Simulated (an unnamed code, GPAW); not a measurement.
# WSO (model structure): second-harmonic generation and kin

Aim: the second-order susceptibility of WSO (model structure), which has no centre of inversion. The cell was made here by substitution or stacking, whether or not such a phase is known. The cell is first relaxed with the unnamed code.

Method: DFT, PBE, plane-wave PAW (GPAW data sets), scalar-relativistic, independent-particle second-harmonic generation, in GPAW 26.7.0.

### Step 1. The structure

The cell holds 3 atoms: 1 W, 1 S and 1 O. Its edges and angles: a = 2.883 Å, b = 2.883 Å, c = 29.449 Å, α = 90.0°, β = 90.0°, γ = 120.0°. The S of the upper face replaced by O in a single layer of WS2. Vacuum lies along c. The height across the vacuum is the one that the program set for its solve, not the one typed.

### Step 2. Relaxation

The structure was built or cut out here, so it is relaxed before any spectrum is computed.

This step: DFT, PBE, plane-wave PAW, default files, scalar-relativistic, relaxation (unnamed code).

Contents of input.yaml:

```yaml
crystal:
  lattice:
    - [2.8831361882, -2.9e-09, 0.0]
    - [-1.4415680916, 2.496869183, 0.0]
    - [0.0, 0.0, 19.11892362]
  atoms:
    - { symbol: W, position: [0.6666666667, 0.3333333333, 0.5] }
    - { symbol: S, position: [0.0, 0.0, 0.42612978] }
    - { symbol: O, position: [0.0, 0.0, 0.57387022] }
  periodic: [true, true, false]
kpoints:
  mp_grid: { grid: [9, 9, 1] }
scf:
  occupations: { method: fermi_dirac, width: 0.05 }
hamiltonian:
  xc: pbe
output:
  forces: true
  stress: true
relax:
  f_tol: 0.02
  max_steps: 50
  cell: {}
```

The run is started by

```
$ dft run input.yaml --threads 1 --pin off --max-ram 4096MiB --backend cpu --events-out ev --progress --plain --runs-dir out
```

Numbers of over 12 decimals in the logs are rounded to 6 here.

The log of the run:

```text
[...]
cell:  # Å, volume = 230.3308 Å³
    - [3.005200, -3.0158731773013203e-9, 0]
    - [-1.502600, 2.602580, 0]
    - [0, 0, 29.449276]
  atoms:
    - { symbol: W, position: [0.666667, 0.333333, 0.329917] }
    - { symbol: S, position: [-5.2248333807791916e-17, -3.7856553859332884e-17, 0.274404] }
    - { symbol: O, position: [-5.255690962892624e-17, -3.8165129680824783e-17, 0.369503] }
[key lines of the parts left out:]
SCF converged after 7 iterations
Free energy (F): -11855.677226 eV
Fermi energy:    -4.855385 eV
P = ½ c Tr σ = 0.0145 N/m
```

Elapsed: 36 s, on 1 thread of Arm Neoverse V2, shared host; peak memory 0.4 GiB.

With the open boundary the program solves in a cell lengthened to 29.4 Å along the normal; volumes below are of that cell.

The steps of the relaxation:

| step | energy less that of the first step (eV) | largest force component (eV/Å) | volume (Å³) |
| --- | --- | --- | --- |
| 1 | 0.0000 | 11.2242 | 212.00 |
| 2 | -1.4569 | 1.6179 | 233.20 |
| 3 | -1.5243 | 0.1706 | 229.26 |
| 4 | -1.5249 | 0.0152 | 230.13 |
| 5 | -1.5250 | 0.0071 | 229.95 |
| 6* | -1.5362 | 0.0075 | 229.95 |
| 7 | -1.5361 | 0.0004 | 230.33 |
| 8* | -1.5363 | 0.0004 | 230.33 |

Relaxation steps marked * repeat the geometry before them on a plane-wave basis chosen anew for their cell, so energy and pressure can jump there.

The run keeps the 6 symmetry operations that it works with, so distortions that break them were not tested.

| cell as run | before | after | change |
| --- | --- | --- | --- |
| a (Å) | 2.883 | 3.005 | +4.2 % |
| b (Å) | 2.883 | 3.005 | +4.2 % |

The atoms that moved most (Å, along periodic axes as changes of fractional coordinates times the final cell, across vacuum about the mean position):

| atom | dx | dy | dz | length |
| --- | --- | --- | --- | --- |
| W1 | 0.000 | 0.000 | 0.156 | 0.156 |
| O3 | 0.000 | 0.000 | -0.090 | 0.090 |
| S2 | 0.000 | 0.000 | -0.066 | 0.066 |

The relaxed structure:

```xyz
3
Lattice="3.0052 0.0000 0.0000 -1.5026 2.6026 0.0000 0.0000 0.0000 29.4493" Properties=species:S:1:pos:R:3
W     1.5026    0.8675    9.7158
S     0.0000    0.0000    8.0810
O     0.0000    0.0000   10.8816
```

The relaxation ends with a largest force component of 3.8e-4 eV/Å.

### Step 3. Ground state

First the ground state: is it a metal or has it a gap?

This step: DFT, PBE, plane-wave PAW (GPAW data sets), scalar-relativistic, ground state (GPAW 26.7.0).

The cell differs from the one that the last finished run ended in (c 29.449 → 19.119 Å).

Contents of gs.py:

```python
from ase import Atoms
from ase.dft.bandgap import bandgap
from gpaw import GPAW, PW, FermiDirac

atoms = Atoms(['W', 'S', 'O'],
              cell=[[3.005200194288, -0.000000003030, 0.000000000000],
                    [-1.502600094520, 2.602579713226, 0.000000000000],
                    [0.000000000000, 0.000000000000, 19.118923620000]],
              scaled_positions=[[0.666666666667, 0.333333333333, 0.512266238100],
                                [1.000000000000, 1.000000000000, 0.426758481700],
                                [1.000000000000, 1.000000000000, 0.573241518300]],
              pbc=[True, True, False])
atoms.calc = GPAW(mode=PW(450), xc='PBE', kpts={'size': (9, 9, 1), 'gamma': True},
                  occupations=FermiDirac(0.05), maxiter=150, txt='gs.txt')
print('energy (eV)', atoms.get_potential_energy())
print('Fermi level (eV)', atoms.calc.get_fermi_level())
print('valence electrons', atoms.calc.get_number_of_electrons())
print('gap (eV)', bandgap(atoms.calc, output=None)[0])
print('direct gap (eV)', bandgap(atoms.calc, direct=True, output=None)[0])
atoms.calc.write('gs.gpw')
```

The run is started by

```
$ OMP_NUM_THREADS=1 python gs.py
```

The log of the run:

```text
__  _  _
 | _ |_)|_||  |
 |__||  | ||/\| - 26.7.0

Versions:
  Python: 3.12.14
  ASE:    3.29.0
  Numpy:  2.5.5
  Scipy:  1.18.1
  Libxc:  7.0.0

Input parameters:
  mode=PW(ecut=450.000000),
  kpts=MonkhorstPack(size=(9, 9, 1), gamma=True),
  maxiter=150,
  occupations=Occupations(name='fermi-dirac', width=0.05, fixmagmom=False),
  xc=XC(name='PBE')

Diagonalizing LCAO Hamiltonian
Converting LCAO to pw mode

[...]
|         18 |         3.350 |     0.000 |
|         19 |         4.227 |     0.000 |

Gap: 1.544 eV
Transition (v -> c):
  (s=0, k=0, n=12, [0.00, 0.00, 0.00]) -> (s=0, k=6, n=13, [0.33, 0.33, 0.00])
Direct/indirect transitions are different
Direct gap: 2.340 eV
Transition at: (s=0, k=0, n=12, [0.00, 0.00, 0.00])
vacuum-level: 4.188  # V

--- standard output ---
energy (eV) -23.834042
Fermi level (eV) -0.650160
valence electrons 26.0
gap (eV) 1.544181
direct gap (eV) 2.339516
[key lines of the parts left out:]
Converged in 15 steps
Free energy:     -23.834042
dipole moment: (-5.531979, -17.752255, -0.089602)  # |e|*Ang
```

Read-outs, printed or worked out from the files:

| Quantity | Value |
| --- | --- |
| energy | -23.83 eV |
| Fermi energy | -0.6502 eV |
| gap on the k-mesh | 1.544 eV |
| direct gap on the mesh | 2.340 eV |
| electrons | 26 |

There is a gap, 1.54 eV on this mesh (points off the mesh can give less).

### Step 4. Momentum matrix elements

First the matrix elements, on the mesh without point-group folding.

This step: DFT, PBE, plane-wave PAW (GPAW data sets), scalar-relativistic, bands at fixed density, momentum matrix elements (GPAW 26.7.0).

Contents of nlo.py:

```python
from ase.dft.bandgap import bandgap
from gpaw import GPAW, FermiDirac
from gpaw.nlopt.matrixel import make_nlodata

calc = GPAW('gs.gpw').fixed_density(kpts={'size': (22, 22, 1), 'gamma': True}, nbands=32, convergence={'bands': 26},
                                    occupations=FermiDirac(0.001), symmetry={'point_group': False, 'time_reversal': True}, txt='nlo.txt')
print('gap (eV)', bandgap(calc, output=None)[0])
print('direct gap (eV)', bandgap(calc, direct=True, output=None)[0])
print('top band over the Fermi level (eV)', min(calc.get_eigenvalues(kpt=k)[25] for k in range(len(calc.get_ibz_k_points()))) - calc.get_fermi_level())
calc.write('nlo.gpw', mode='all')
make_nlodata('nlo.gpw', ni=1, nf=26).write('mml.npz')
```

The run is started by

```
$ OMP_NUM_THREADS=1 python nlo.py
```

The log of the run:

```text
Diagonalizing LCAO Hamiltonian
Converting LCAO to pw mode
convergence criteria:
- Maximum integral of absolute [eigenst]ate change: 4e-08 eV^2 / valence electron
maximum number of iterations: 150

SCF iterations
|iter     |      energy | eigst |  dens |
|iter:   1||             | +2.32 |       |
|iter:   2||             | +0.96 |       |
|iter:   3||             | -0.49 |       |
[...]
|iter:   8||             | -6.34 |       |
|iter:   9||             | -7.24 |       |
|iter:  10||             | -7.78c|       |
SCF steps: 10
  __  _  _
 | _ |_)|_||  |
[...]
Python: 3.12.14
  ASE:    3.29.0
  Numpy:  2.5.5
  Scipy:  1.18.1
  Libxc:  7.0.0

Input parameters:
  mode=PW(ecut=450.000000),
  convergence={'bands': 26},
  gpts=array([15, 15, 96]),
  kpts=MonkhorstPack(size=(22, 22, 1), gamma=True),
  maxiter=150,
  nbands=32,
  occupations=Occupations(name='fermi-dirac', width=0.001, fixmagmom=False),
  parallel={},
  symmetry=Symmetry(point_group=False),
  xc=XC(name='PBE')

--- standard output ---
gap (eV) 1.572695
direct gap (eV) 2.329088
top band over the Fermi level (eV) 10.046302
Calculating momentum matrix elements for spin channel 0.
```

This step gave:

| Item | Value |
| --- | --- |
| direct gap on the mesh | 2.329 eV |

### Step 5. Second-harmonic generation

The second-order response, which needs sums over three bands.

This step: DFT, PBE, plane-wave PAW (GPAW data sets), scalar-relativistic, independent-particle second-harmonic generation (GPAW 26.7.0).

Contents of shg.py:

```python
import numpy as np
from gpaw.mpi import world
from gpaw.nlopt.basic import NLOData
from gpaw.nlopt.shg import get_shg

nlodata = NLOData.load('mml.npz', comm=world)
w = np.linspace(0.05, 6, 121)
for pol in ['xxy', 'xxz', 'zxx', 'zzz']:
    x = get_shg(nlodata, freqs=w, eta=0.1, pol=pol, eshift=0, gauge='lg', out_name=f'shg_{pol}.npy')
    np.savetxt(f'shg_{pol}.txt', np.c_[w, x[1].real * 1e12, x[1].imag * 1e12], fmt='%.5g', header='eV, Re and Im chi(2) in pm/V')
```

The run is started by

```
$ OMP_NUM_THREADS=1 python shg.py
```

The log of the run:

```text

--- standard output ---
Calculating SHG spectrum (in 1 cores).
Calculation in the lg gauge for element xxy.

Calculating SHG spectrum (in 1 cores).
Calculation in the lg gauge for element xxz.

Calculating SHG spectrum (in 1 cores).
Calculation in the lg gauge for element zxx.

Calculating SHG spectrum (in 1 cores).
Calculation in the lg gauge for element zzz.
```

Read-outs, printed or worked out from the files:

```
largest chi(2) component at low energy : 71.70 nm pm/V
largest chi(2) at a resonance          : 341.9 nm pm/V
```

The |χ(2)(−2ω;ω,ω)| by pump photon energy; values in nm pm/V:

| pump photon energy (eV) | xxy | xxz | zxx | zzz |
| --- | --- | --- | --- | --- |
| 0.25 | 74.7 | 17.7 | 11.1 | 19.0 |
| 0.50 | 85.6 | 19.6 | 10.7 | 19.7 |
| 0.75 | 111 | 24.0 | 9.59 | 21.1 |
| 1.00 | 178 | 37.5 | 7.13 | 23.7 |
| 1.25 | 333 | 41.9 | 11.2 | 28.9 |
| 1.50 | 306 | 9.87 | 24.8 | 39.8 |
| 1.75 | 224 | 49.5 | 33.7 | 22.8 |
| 2.00 | 189 | 96.6 | 59.1 | 14.0 |
| 2.25 | 138 | 134 | 118 | 52.5 |
| 2.50 | 294 | 140 | 270 | 52.9 |
| 2.75 | 322 | 31.6 | 145 | 44.8 |
| 3.00 | 289 | 89.6 | 68.7 | 59.8 |
| 3.25 | 233 | 86.2 | 125 | 54.3 |
| 3.50 | 172 | 95.3 | 214 | 74.4 |
| 3.75 | 124 | 118 | 241 | 95.3 |
| 4.00 | 150 | 105 | 113 | 114 |
| 4.25 | 82.1 | 55.6 | 117 | 67.3 |
| 4.50 | 118 | 59.2 | 143 | 38.4 |
| 4.75 | 76.0 | 97.4 | 106 | 31.5 |
| 5.00 | 120 | 125 | 73.6 | 132 |
| 5.25 | 96.2 | 73.4 | 42.1 | 105 |
| 5.50 | 21.6 | 50.6 | 35.0 | 43.4 |
| 5.75 | 24.6 | 43.6 | 60.1 | 53.6 |
| 6.00 | 21.8 | 46.8 | 35.6 | 35.9 |

### Step 6. Shift current

Without inversion, absorption moves charge within the cell, which gives a direct current under uniform light.

This step: DFT, PBE, plane-wave PAW (GPAW data sets), scalar-relativistic, independent-particle shift current (GPAW 26.7.0).

Contents of shift.py:

```python
import numpy as np
from gpaw.mpi import world
from gpaw.nlopt.basic import NLOData
from gpaw.nlopt.shift import get_shift

nlodata = NLOData.load('mml.npz', comm=world)
w = np.linspace(0.0, 8, 121)
for pol in ['xxy', 'xxz', 'zxx', 'zzz']:
    x = get_shift(nlodata, freqs=w, eta=0.1, pol=pol, eshift=0, Etol=0.01, out_name=f'shift_{pol}.npy')
    np.savetxt(f'shift_{pol}.txt', np.c_[w, x[1].real * 1e6], fmt='%.5g', header='eV, sigma in uA/V^2')
```

The run is started by

```
$ OMP_NUM_THREADS=1 python shift.py
```

The log of the run:

```text

--- standard output ---
Calculating shift current (in 1 cores).
Calculation for element xxy.

Calculating shift current (in 1 cores).
Calculation for element xxz.

Calculating shift current (in 1 cores).
Calculation for element zxx.

Calculating shift current (in 1 cores).
Calculation for element zzz.
```

This step gave:

```
largest shift conductivity in size : 23.16 nm uA/V²
```

Table of shift-current conductivity by photon energy; values in nm uA/V²:

| photon energy (eV) | xxy | xxz | zxx | zzz |
| --- | --- | --- | --- | --- |
| 0.0 | 0 | 0 | 0 | 0 |
| 0.5 | 0.00563 | 0.0179 | -0.00447 | 0.00549 |
| 1.0 | 0.0112 | 0.0407 | -0.00972 | 0.0121 |
| 1.5 | 0.0210 | 0.0825 | -0.0131 | 0.0216 |
| 2.0 | 0.173 | 0.267 | 0.0814 | 0.0392 |
| 2.5 | -4.03 | 1.57 | -0.294 | 0.00233 |
| 3.0 | 0.122 | 0.428 | -3.45 | 0.965 |
| 3.5 | -2.18 | 0.0727 | -4.46 | 1.16 |
| 4.0 | 2.00 | 5.59 | -1.43 | -0.497 |
| 4.5 | -4.19 | -3.40 | 3.97 | 1.39 |
| 5.0 | 4.94 | 21.4 | 6.53 | 4.69 |
| 5.5 | 12.7 | 12.4 | 5.63 | 3.97 |
| 6.0 | 15.3 | 7.92 | 4.32 | 4.99 |
| 6.5 | 9.89 | 5.73 | 2.49 | 5.47 |
| 7.0 | 6.10 | 4.86 | 0.0624 | 7.25 |
| 7.5 | 4.69 | 4.64 | -3.03 | 1.83 |
| 8.0 | 4.17 | 0.893 | -3.22 | -2.19 |

### Step 7. Broadening in the shift current, 0.2 eV

The broadening is typed; it stands in for lifetimes and for the finite mesh, and it sets peak heights.

Contents of shift.py:

```python
import numpy as np
from gpaw.mpi import world
from gpaw.nlopt.basic import NLOData
from gpaw.nlopt.shift import get_shift

nlodata = NLOData.load('mml.npz', comm=world)
w = np.linspace(0.0, 8, 121)
for pol in ['xxy', 'xxz']:
    x = get_shift(nlodata, freqs=w, eta=0.2, pol=pol, eshift=0, Etol=0.01, out_name=f'shift_{pol}.npy')
    np.savetxt(f'shift_{pol}.txt', np.c_[w, x[1].real * 1e6], fmt='%.5g', header='eV, sigma in uA/V^2')
```

The run is started by

```
$ OMP_NUM_THREADS=1 python shift.py
```

The log of the run:

```text

--- standard output ---
Calculating shift current (in 1 cores).
Calculation for element xxy.

Calculating shift current (in 1 cores).
Calculation for element xxz.
```

Read-outs, printed or worked out from the files:

| Quantity | Value |
| --- | --- |
| largest shift conductivity in size | 16.90 nm uA/V² |

The shift-current conductivity by photon energy; values in nm uA/V²:

| photon energy (eV) | xxy | xxz |
| --- | --- | --- |
| 0.00 | 0 | 0 |
| 0.25 | 0.00566 | 0.0173 |
| 0.50 | 0.0113 | 0.0355 |
| 0.75 | 0.0168 | 0.0560 |
| 1.00 | 0.0224 | 0.0807 |
| 1.25 | 0.0289 | 0.113 |
| 1.50 | 0.0401 | 0.162 |
| 1.75 | 0.0747 | 0.250 |
| 2.00 | 0.238 | 0.466 |
| 2.25 | 1.03 | 1.21 |
| 2.50 | -2.37 | 1.35 |
| 2.75 | -3.34 | 0.686 |
| 3.00 | -0.462 | 0.580 |
| 3.25 | -0.878 | 0.624 |
| 3.50 | -1.50 | 0.753 |
| 3.75 | -1.46 | 1.93 |
| 4.00 | 1.73 | 5.51 |
| 4.25 | 3.87 | 7.08 |
| 4.50 | -0.517 | 0.596 |
| 4.75 | 1.90 | 3.81 |
| 5.00 | 5.79 | 15.1 |
| 5.25 | 10.5 | 15.6 |
| 5.50 | 12.1 | 12.1 |
| 5.75 | 14.0 | 10.7 |
| 6.00 | 13.4 | 7.81 |
| 6.25 | 10.9 | 5.52 |
| 6.50 | 9.24 | 5.50 |
| 6.75 | 6.86 | 4.80 |
| 7.00 | 6.20 | 4.50 |
| 7.25 | 5.28 | 5.57 |
| 7.50 | 4.84 | 4.31 |
| 7.75 | 5.17 | 1.72 |
| 8.00 | 4.87 | 1.30 |

### Step 8. Summary of results

```
largest chi(2) component at low energy (second-harmonic generation, xxy)     : 71.7 nm pm/V
largest shift conductivity in size (shift current)                           : 23.2 nm uA/V²
largest shift conductivity in size (broadening in the shift current, 0.2 eV) : 16.9 nm uA/V²
```

**Reading.** The largest component at low energy is 71.7 nm pm/V; the highest resonance of the components run reaches 342 nm pm/V on the program's fine grid, a height that hangs on mesh and broadening. Heights and fine structure depend on the k-mesh and the broadening typed. These are independent-particle sums without local fields or excitons, and a gap that is too small makes χ(2) too large. The scripts print values over the cell's volume; the tables give them times the cell height, 1.91 nm. Far below the gap xxz and zxx should agree (Kleinman symmetry); they don't here, so these values are doubtful. Spin-orbit coupling is left out although heavy atoms are present.

[Machine, clock and banner lines and Python warnings are left out of the logs.]

[Logs are printed without paths, hosts, clocks, repeated set-up lines and the standing remarks that a program may print on its own settings, such as how far it seeks lower states.]

[Hosts, paths, dates, database ids (printed as entryN), source tags and the programs' standing remarks are cut or masked in the printed files.]
